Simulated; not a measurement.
System: Mn3Sn, space group P6_3/mmc.

```
Mn Sn
1.0
     5.67000    0.00000    0.00000
    -2.83500    4.91036    0.00000
     0.00000    0.00000    4.53000
Mn Sn
6 2
Direct
  0.83300 0.66600 0.25000
  0.16700 0.83300 0.75000
  0.33400 0.16700 0.25000
  0.16700 0.33400 0.75000
  0.83300 0.16700 0.25000
  0.66600 0.83300 0.75000
  0.33333 0.66667 0.25000
  0.66667 0.33333 0.75000
```

Level of theory: PBEsol; plane-wave spin-polarised DFT, collinear, default PAW files, self-consistent single point. Run with cutoff 420 eV, 8×8×8 k-mesh, Fermi-Dirac occupations, smearing width 0.15 eV, initial order antiferro +++---, supercell matrix ([1, 0, 0], [0, 1, 0], [0, 0, 1]), start orbitals atoms, PAW set soft 2, starting moments 3.5 3.5 3.5 -3.5 -3.5 -3.5 0 0 μB. Functional: PBEsol. The cell is a database entry; whether it is the phase that this substance takes at low temperature was not checked, so the results belong to this structure alone.

In doubt: warnings of the run leave room for a lower electronic state, so energies may not be the lowest and differences between runs may mislead.

Predict the site moment.

Opposed moments of equal size cancel, so the cell has no net moment. Of the site moment by atom, the largest in size is 3.05 μB, on Mn2.

Site moment by atom:

```
atom  site moment (μB)
 Mn1              2.94
 Mn2              3.05
 Mn3              2.94
 Mn4             -2.94
 Mn5             -3.05
 Mn6             -2.94
 Sn7              0.00
 Sn8              0.00
```

The run (SCF, PBEsol, spin-polarised, Mn3Sn, 8 atoms, k-mesh 8×8×8, cutoff 420 eV) took 99 s on 4 threads of Arm Neoverse V1, shared host.

[Logs and program files are shortened in this print: banners, set-up blocks, solver, clock and traceback lines can be left out without a mark of their own.]

[Logs are printed without paths, hosts, clocks, repeated set-up lines and the standing remarks that a program may print on its own settings, such as how far it seeks lower states.]

[Hosts, paths, dates, database ids (printed as entryN), source tags and the programs' standing remarks are cut or masked in the printed files.]

[Where a cell is said to come from a database of computed structures, the database is the Materials Project.]
